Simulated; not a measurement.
# The substitutional impurity Rb_B in BP (F-43m) at charge −1, part 2 of 2

How does the lattice of BP (F-43m) respond to Rb_B at charge −1, and which states lie at the filling edge? The model is a cell of 54 host atoms with 1 B taken out and 1 Rb put in.

Plane-wave PAW DFT, r2SCAN; relaxation and single points of a defect supercell at fixed charge in a uniform background.

So far: The starting structure; Relaxing the atoms, r2SCAN.

## (3) Single point on the relaxed structure

Level of this step: plane-wave PAW DFT, r2SCAN; single point of a charged defect supercell on the structure relaxed with r2SCAN; PAW set soft_1.

This run also reports how far each state near the gap is spread, and the spin density at the nuclei.

qm1_M1.point/input.yaml

```yaml
crystal:
  checkpoint: "../qm1_M1.relax.run"
  host: checkpoint
total_charge: -1
basis:
  ecutwfc: 500
  xc_grid: 2
hamiltonian:
  xc: r2scan
  pseudopotentials: { kind: paw, paw: { folder: soft_1 } }
kpoints:
  mp_grid: { grid: [2, 2, 2], shift: [0.5, 0.5, 0.5] }
magnetization:
  spin_polarized: true
  initial_magnetization: 1
  spin_locking: { lock_magnetization: hard }
scf:
  occupations: { method: fixed }
  max_iter: 60
output:
  forces: true
  eigenvalues: true
  charged_corrections:
    epsilon: 9.31
    static_epsilon: 9.42
    defect_position: [0.666667, 0.333333, 0.666667]
  eigenstates: { localisation: true }
  populations: true
  efg: {}
  band_densities: [{ bands: [v1, v1] }, { bands: [c1, c1] }]
  write_density: true
  write_potential: true
  volumetric_format: npy
  elf: true
checkpoint:
  read: "../qm1_M1.relax.run"
  write: "../qm1_M1.point.run"
  compress: false
  write_wavefunctions: false
  write_every: 100000
```

On the command line:

```console
$ dft run input.yaml --threads 4 --pin off --max-ram 7536MiB --backend cpu --events-out ev --progress --plain --runs-dir out
```

Numbers of over 12 decimals in the logs are rounded to 6 here.

The log of the run:

```text
[...]
crystal.checkpoint: the structure is that of <dir>, a `relax` run, at its step 17: its result, under r2scan at a charge of -1 e; 54 atoms read, 0 with a starting moment; crystal.structure_sha256 for this input is
Rb: output.efg is read without spin–orbit coupling, which moves field gradients at and beside such atoms by some per cent and up to a factor of two; PAW files take it under magnetization.noncollinear and magnetization.spin_orbit
[...]
Crystal: 54 atoms, lattice volume = 630.129 Å³
Basis set: ecut = 500 eV, 16049 PW (Γ), exchange–correlation on 144×144×144 points (8 copies of the dense FFT grid, shifted against one another)
Bands: 166, of which v1, the nominal top of the filled ones, is band 112 counted from 1 (111 counted from 0)
Symmetry: 1 space group operations
[...]
k-points: 4 of 8 (time reversal used)
[...]
Stability of the state it starts from, as read at its close in the collinear treatment: not read, because the mixer in use, unlike msr1, does not test its closes by its own steps (another_mixer); its run was given moments
Starting moments: Σ|m| = 1 μB on 54 of 54 sites; this step starts from the density that it was given
[...]
SCF iter   1: F=—  HF=-27851.028726 eV  |F-HF|=—  |Δ(HF+E_count)|=         —  Δρ=1.85e-7 (↑1.37e-7 ↓1.85e-7)  dr2=8.31e-10  dr2_τ=2.81e-12  dr2_m=2.12e-11  M=1.000 μB ∫|m|=1.116 μB  β_m=1.20  ethr=1.18e-12  ⟨swp⟩=3.5  Hψ=3110  notcnv=0
[...]
SCF iter   2: F=-27851.028726 eV  HF=-27851.028726 eV  |F-HF|=1.09e-10  |Δ(HF+E_count)|=  1.13e-10  Δρ=1.30e-7 (↑1.05e-7 ↓1.30e-7)  dr2=4.37e-10  dr2_τ=1.24e-12  dr2_m=4.63e-12  M=1.000 μB ∫|m|=1.116 μB  ethr=1.00e-12  ⟨swp⟩=7.9  Hψ=5426  notcnv=0
SCF 1 converged in 2 iterations: F = -27851.028726 eV  dr2 = 4.37e-10
[...]
this state was not tested for a lower state beside it, because the mixer in use, unlike msr1, does not test its closes by its own steps (another_mixer; see scf.mixing.algorithm and scf.lower_state_search)
SCF converged after 2 iterations
Magnetization: 1.0000 μB (112.0000 up, 111.0000 down)
Absolute magnetization: 1.1188 μB (∫|ρ↑−ρ↓|, with the PAW one-centre terms)
[...]
Per-site moments (μB) at R_I (Å): [(-4.9052956288809144e-5, 0.809249), (0.011712, 0.806807), (0.000638893, 0.808927), [... 51 left out ...]
Free energy (F): -27851.028726 eV
[...]
Internal energy: -27851.028726 eV  (E = F + TS)
E sigma→0 (E₀):  -27851.028726 eV
Fermi energy:    10.427268 (↑ 10.448744, ↓ 10.402576) eV
[...]
--- Forces (eV/Å), atoms counted from 1 ---
  atom   1  B     -0.00009069     0.00003308    -0.00002924
  atom   2  P     -0.00022575     0.00010263     0.00271429
  [... 6 atoms left out ...]
  atom   9  B     -0.00036197     0.00281748     0.00011310
  [... 1 atom left out ...]
  atom  11  B     -0.00181576     0.00065562    -0.00068101
  [... 10 atoms left out ...]
  atom  22  P      0.00061236    -0.00099343    -0.00218030
  [... 1 atom left out ...]
  atom  24  P     -0.00096678     0.00191917    -0.00439896
  [... 3 atoms left out ...]
  atom  28  P     -0.00134793    -0.00058920     0.00023349
  [... 6 atoms left out ...]
  atom  35  B      0.00075692    -0.00048714     0.00042369
  [... 4 atoms left out ...]
  atom  40  P      0.00396026    -0.00166698    -0.00102503
  [... 6 atoms left out ...]
  atom  47  Rb     0.00015251     0.00106193    -0.00051564
  [... 3 atoms left out ...]
  atom  51  B      0.00000150    -0.00041694     0.00017059
  [... 1 atom left out ...]
  atom  53  B      0.00055117     0.00093590     0.00068645
  [... 1 atom left out ...]
  max |Σ_I F_I| component: 1.42e-3 eV/Å
--- PAW observables at the nuclei: V_zz in 10²¹ V/m², potentials from the cell's mean, atoms counted from 1 ---
  [... 16 lines on atoms farther from the defect left out ...]
  atom   9  B  V_zz =    +0.225987   η = 0.6924   by run symmetry: allowed
            electrostatic potential = -326.471669 V   contact ρ = 485.199159 e/Å³   contact ρ_s (e/Å³): all electrons +0.168504, valence +0.183073
  [... 2 lines on atoms farther from the defect left out ...]
  atom  11  B  V_zz =    +0.292461   η = 0.9708   by run symmetry: allowed
[...]
atom  22  P  V_zz =    -5.717216   η = 0.1166   by run symmetry: allowed
[...]
atom  24  P  V_zz =    -3.504066   η = 0.3333   by run symmetry: allowed
[...]
atom  28  P  V_zz =   -10.361699   η = 0.0075   by run symmetry: allowed
[...]
atom  35  B  V_zz =    -0.382045   η = 0.8632   by run symmetry: allowed
[...]
atom  40  P  V_zz =    -5.597910   η = 0.1399   by run symmetry: allowed
[...]
atom  47  Rb V_zz =    -6.017092   η = 0.2058   by run symmetry: allowed
[...]
atom  51  B  V_zz =    -0.316898   η = 0.9959   by run symmetry: allowed
[...]
atom  53  B  V_zz =    -0.379057   η = 0.7045   by run symmetry: allowed
[...]
--- Charged-cell corrections in eV (Makov–Payne, q = -1.000 e, ε = 9.310 of the electrons, 9.420 with the ions) ---
[...]
E_corr1          = +0.260537  (monopole, q²α_M/2εL)
  F Makov-Payne    = n/a  (the rows are of the electrons' constant alone; dft place-levels tells what screens the charge)
[...]
--- Band table (eV; the first three rows and the last of 8) ---
[...]
[... further k-points left out ...]
--- Löwdin populations: 54 sites ---
  site symbol       q [e]    m [muB]
     0      B      3.6540     0.0001
     1      P      4.2477    -0.0049
  [... 6 atoms left out ...]
     8      B      3.6987     0.0641
  [... 1 atom left out ...]
    10      B      3.7161     0.0308
  [... 10 atoms left out ...]
    21      P      4.6127     0.0905
  [... 1 atom left out ...]
    23      P      4.5760     0.2476
  [... 3 atoms left out ...]
    27      P      4.8026     0.0066
  [... 6 atoms left out ...]
    34      B      3.6804     0.0138
  [... 4 atoms left out ...]
    39      P      4.6121     0.1319
  [... 6 atoms left out ...]
    46     Rb      8.0911     0.0139
  [... 3 atoms left out ...]
    50      B      3.6741     0.0266
  [... 1 atom left out ...]
    52      B      3.6835     0.0147
  [... 1 atom left out ...]
  spilling = 0.009838 (of n_electrons = 223.000000)
--- Band densities, each state counted as filled ---
  window                                       electrons  max residual (eV)  cut levels
  bands: [v1, v1]                    1.000000 + 1.000000             9.7e-6           0
  bands: [c1, c1]                    1.000000 + 1.000000             6.6e-6           0
```

It took 61 s on 4 threads of Arm Neoverse V1, shared host; peak memory 3 GiB.

States next to the filling edge at the first k-point, on the run's own zero (eigenstates.tsv). The participation number counts the atoms that a state is spread over, of 54; bands count from 0.

| spin | band | energy (eV) | occupation | participation | largest share on | share |
| --- | --- | --- | --- | --- | --- | --- |
| down | 105 | 8.503 | 1.00 | 39.4 | B11 | 0.05 |
| down | 106 | 8.662 | 1.00 | 17.2 | P28 | 0.17 |
| down | 107 | 8.857 | 1.00 | 42.4 | P40 | 0.06 |
| down | 108 | 9.009 | 1.00 | 49.5 | P40 | 0.03 |
| down | 109 | 9.968 | 1.00 | 14.4 | P22 | 0.22 |
| down | 110 | 10.191 | 1.00 | 15.9 | P28 | 0.19 |
| down | 111 | 10.406 | 0.00 | 19.7 | P24 | 0.16 |
| down | 112 | 11.388 | 0.00 | 49.7 | P34 | 0.03 |
| down | 113 | 11.404 | 0.00 | 47.6 | P24 | 0.03 |
| down | 114 | 11.508 | 0.00 | 47.7 | P14 | 0.04 |
| down | 115 | 11.683 | 0.00 | 43.3 | P48 | 0.04 |
| up | 106 | 8.490 | 1.00 | 22.6 | P28 | 0.10 |
| up | 107 | 8.807 | 1.00 | 44.8 | P28 | 0.04 |
| up | 108 | 8.959 | 1.00 | 48.7 | P40 | 0.04 |
| up | 109 | 9.771 | 1.00 | 13.5 | P22 | 0.23 |
| up | 110 | 10.048 | 1.00 | 20.4 | P40 | 0.13 |
| up | 111 | 10.101 | 1.00 | 11.6 | P28 | 0.26 |
| up | 112 | 11.372 | 0.00 | 49.9 | P50 | 0.03 |
| up | 113 | 11.376 | 0.00 | 48.9 | P40 | 0.03 |
| up | 114 | 11.485 | 0.00 | 48.0 | P14 | 0.04 |
| up | 115 | 11.670 | 0.00 | 43.4 | P48 | 0.04 |
| up | 116 | 11.709 | 0.00 | 42.3 | P48 | 0.04 |

Löwdin populations of the atoms near the centre, and their excess over far atoms of the same element, which can also hold differences between inequivalent host sites (the log counts sites from 0):

| atom | distance from the centre (Å) | electrons | excess |
| --- | --- | --- | --- |
| Rb47 | 0.61 | 8.091 | - |
| P28 | 2.11 | 4.803 | 0.526 |
| P24 | 2.69 | 4.576 | 0.300 |
| P40 | 2.76 | 4.612 | 0.336 |
| P22 | 2.79 | 4.613 | 0.337 |
| B35 | 3.22 | 3.680 | 0.031 |
| B53 | 3.22 | 3.683 | 0.034 |
| B51 | 3.22 | 3.674 | 0.025 |

The largest moments in the atoms' spheres: P24 0.08, P40 0.04, B9 0.03, B45 0.03, P22 0.03, B25 0.03 μB.

Contact couplings A = (2/3) μ0 ge μB gN μN ρs / (2S h), for each element's most abundant magnetic isotope:

| atom | isotope | distance from the centre (Å) | contact spin density (e/Å³) | A (MHz) |
| --- | --- | --- | --- | --- |
| P24 | 31P | 2.69 | 1.22 | 327.8 |
| P40 | 31P | 2.76 | 0.829 | 222.4 |
| P22 | 31P | 2.79 | 0.589 | 158.1 |
| P32 | 31P | 4.92 | 0.208 | 55.8 |
| P16 | 31P | 4.91 | 0.199 | 53.3 |
| P34 | 31P | 4.91 | 0.185 | 49.6 |
| P4 | 31P | 4.93 | 0.152 | 40.8 |
| B9 | 11B | 3.24 | 0.169 | 35.8 |
| B25 | 11B | 3.24 | 0.151 | 32.2 |
| P20 | 31P | 4.93 | 0.117 | 31.4 |

Spin density in the bc plane at fractional x = 0.667, through the centre, with atoms of B and Rb within 0.45 Å of it.

Values in units of 1e-2 e/Å³, 13 rows by 16 columns, each cell a mean:
```
-0.1  0.4  0.9  1.0  0.4  0.2  0.4  0.2  0.2  0.1  0.0  0.0  0.0  0.1  0.3  0.2
 0.0  0.1  0.7  1.3  0.8  0.1  0.1  0.4  0.5  0.1  0.0  0.0  0.0  0.1  0.3  0.3
 0.0  0.0  0.0  0.1  0.2  0.0  0.0  0.0  0.1  0.0  0.0  0.0  0.0  0.1  0.2  0.1
 0.0  0.1  0.1  0.3  0.5  0.2  0.1  0.1  0.1  0.1  0.2  0.2  0.0  0.0  0.0  0.1
 0.5  0.7  0.3  0.0  0.3  0.0  0.0  0.2  0.2  0.0  0.1  0.5  0.2  0.0  0.1  0.2
 0.2  0.3  0.4  0.2  0.1  0.2  0.0  0.0  0.0  0.0  0.0  0.2  0.3  0.2  0.4  0.4
 0.0  0.0  0.1  0.2  0.2  0.1  0.0  0.0  0.0  0.1  0.0  0.0  0.0  0.1  0.1  0.2
 0.1  0.0  0.0  0.0  0.3  0.7  0.3  0.1  0.1  0.3  0.2  0.1  0.0  0.0  0.0  0.1
 0.1  0.1 -0.1  0.4  1.8  1.7  0.8  0.3  0.1  0.2  0.3  0.9  0.6  0.0  0.0  0.1
 0.2  0.2  0.2  0.1  1.5  2.9  0.9  0.1  0.2  0.0  0.1  0.9  0.8  0.0  0.2  0.3
 0.0  0.0  0.1  0.6  0.5  0.1  0.2  0.1  0.1  0.1  0.0  0.1  0.1 -0.1  0.6  0.6
 0.0  0.1  0.1  0.2  2.4  1.9  0.2  0.0  0.0  0.1  0.0  0.0  0.0  0.0  0.4  0.9
 0.3 -0.1  0.0 -0.2  0.7  1.9  0.4  0.0  0.0  0.0  0.0  0.0  0.0  0.0 -0.1  0.1
```
Columns run along b (9.6 Å), rows up along c (9.6 Å). Atoms in or near the plane, at fractional coordinates: B at (0.00, 0.01), B at (0.00, 0.33), B at (0.99, 0.66), B at (0.34, 0.00), B at (0.34, 0.33), Rb at (0.26, 0.69), B at (0.67, 0.00), B at (0.67, 0.33), B at (0.67, 0.67).

Electrostatic potential energy in the bc plane at fractional x = 0.667, through the centre, with atoms of B and Rb within 0.45 Å of it. With pseudopotentials it is smooth inside the atoms' cores, unlike the true potential.

Ten even steps from '_' (-33 eV) to '@' (12 eV), each cell a mean:
```
__..**%%########--____++%%########::____++%%########--
****##%%%%##%%%%%%**==**%%**====####++==**%%**====**##
%%@@@@@@@@%%%%@@@@@@@@@@%%##--::==##%%%%%%%%##--::==##
%%@@@@@@%%%%%%@@@@@@@@@@@@%%**====##%%@@@@@@%%**====##
@@@@@@%%##****##%%@@@@@@@@@@@@%%##%%@@@@@@@@@@@@%%##%%
%%@@@@%%**..__..++%%@@@@@@@@@@%%####%%@@@@@@@@@@%%####
==%%@@%%**________++%%@@@@@@@@%%==::--##@@@@@@@@##==::
__==%%@@%%--______..##@@@@@@@@%%==____::##@@@@@@%%--__
__..##@@@@##--____..##@@@@%%%%%%##::__..**%%######**::
====##%%@@%%%%**++**##@@@@%%**++####++==##%%++--==**##
%%%%%%%%%%%%%%%%%%%%@@@@@@%%++--==##%%%%%%%%**--::==##
@@@@@@%%####%%@@@@@@@@@@@@@@%%++==**%%@@@@@@%%**==++##
@@@@@@@@%%##%%@@@@@@@@@@@@@@@@%%####%%@@@@@@@@%%####%%
%%@@@@@@@@%%%%%%%%%%@@@@@@@@@@%%####%%@@@@@@@@@@%%####
--##@@@@@@@@%%++::==##@@@@@@@@%%==::--##@@@@@@@@%%==..
__::##@@@@@@%%++____::##@@@@@@%%==____::##@@@@@@%%==__
__..**%%########--____++%%########--__..++%%##**####::
++==##%%**--==**##++--**%%**====**##++==##%%++--==**##
%%%%%%%%##--::==##%%%%%%%%##--::==##%%%%%%%%**--::==##
@@@@@@@@%%**====##@@@@@@@@%%**====##%%@@@@@@%%**==++##
@@@@@@@@@@@@%%##%%@@@@@@@@@@@@%%##%%@@@@@@@@@@@@%%##%%
%%@@@@@@@@@@%%####%%@@@@@@@@@@%%####%%@@@@@@@@@@%%##**
--##%%%%%%%%%%++::--##@@@@@@@@%%==..--##@@@@@@@@##--..
__::##%%####%%++____..##@@@@@@%%==____::##@@@@@@%%==__
```
Columns run along b (9.6 Å; values clipped at the 3rd and 97th percentile), rows up along c (9.6 Å). Atoms in or near the plane, at fractional coordinates: B at (0.00, 0.01), B at (0.00, 0.33), B at (0.99, 0.66), B at (0.34, 0.00), B at (0.34, 0.33), Rb at (0.26, 0.69), B at (0.67, 0.00), B at (0.67, 0.33), B at (0.67, 0.67).

ELF in the bc plane at fractional x = 0.667, through the centre, with atoms of B and Rb within 0.45 Å of it. It is the smooth field of the valence electrons, not physical close to the nuclei.

Ten even steps from '0' (0.03) to '9' (0.89), each cell a mean:
```
138987896128987995128987896
757887898648997799648997799
753334567656886578755886578
631012222222467777532357777
620267752000026999620026899
730389888400013799741014799
552279548830223554453224554
045238635961576751037656850
047624888962698895138977994
458862368852699899658996798
547886323421599668755786578
423567752000378866642357787
511246887300037898631026998
730025898631013799741003799
443113565454223554453213554
037644651037656751037656750
138986885128987995138987995
658997799648997799658996799
745787578866886578755886578
421256787632357777532357887
410014899620026999620026998
631113689841003799741014899
355434554554213554443113553
048766861027655750036655750
```
Columns run along b (9.6 Å), rows up along c (9.6 Å). Atoms in or near the plane, at fractional coordinates: B at (0.00, 0.01), B at (0.00, 0.33), B at (0.99, 0.66), B at (0.34, 0.00), B at (0.34, 0.33), Rb at (0.26, 0.69), B at (0.67, 0.00), B at (0.67, 0.33), B at (0.67, 0.67).

From the caveats of place-levels on the r2SCAN run of this state at a 2×2×2 shifted mesh, each cut to its opening words:

- charge −1 (1 μB): it parts from the run at its places by a charge that spreads by about 2.1 Å along one vector (1.4 Å or more is wide), by its potential at epsilon 9.31, taken [...]
- charge −1 (1 μB): its alignment with the host at atomic sites is doubtful: the mean over the far sites moves by +0.1054 eV from their farther parts to their nearer, more than [...]
- charge −1 (1 μB): flagged: stability check not made

## (4) Results

```json
{
 "charge": "−1",
 "total moment": "1.00 μB, locked in the input",
 "energy gained in the first finished relaxation of this state as set up": "17.09 eV, from the randomly displaced start",
 "largest displacement from the ideal sites": "0.83 Å",
 "neighbours of Rb47": "P 2.62, P 2.62, P 2.63, P 2.72, B 2.78, B 2.80, B 2.82 Å",
 "move of Rb47 off its site": "0.61 Å",
 "states at the filling edge": "highest filled above lowest empty"
}
```

In words: At charge −1 the cell relaxes by 17.09 eV from its start (a figure that depends in part on that start) in its first finished relaxation; after the last one (r2SCAN) atoms stand up to 0.83 Å from the ideal sites. place-levels (r2SCAN) holds charge −1 at 1 μB, and puts (0/−1) at 1.12 eV and (−1/−2) at 1.49 eV (with band filling) above the valence top, with a gap of 1.41 eV. The energy fell by 17.095 eV from the randomly displaced start; against the sites as typed, P22 ends farthest off, by 0.83 Å, once the mean shift is taken out. Rb47 ends 0.61 Å from where it was put, so the defect's name tells the start alone. Against a neutral run at the same places, place-levels reads the difference in charge as wide (2.12 Å where it is widest against the cell, wide from 1.36 Å); the carrier so read can be that of either run. Under r2SCAN at a 2×2×2 shifted mesh, the highest filled level lies above the lowest empty one, over k-points or spin channels, which fixed occupations don't describe. Under r2SCAN the spin or a carrier reads as spread out; as far as it is, those hyperfine couplings shrink as the cell grows and aren't those of a centre alone. What this leaves open: r2SCAN makes the gap too small and tends to spread out bound carriers.

[Logs are printed without paths, hosts, clocks, repeated set-up lines and the standing remarks that a program may print on its own settings, such as how far it seeks lower states.]

[Hosts, paths, dates, database ids (printed as entryN), source tags and the programs' standing remarks are cut or masked in the printed files.]

[A defect's name tells the site on which it was built; relaxed atoms can leave that site.]

[For some hosts the program warned that the k-mesh of the response run may be too coarse for force constants and the static dielectric constant; such warnings are not shown here.]
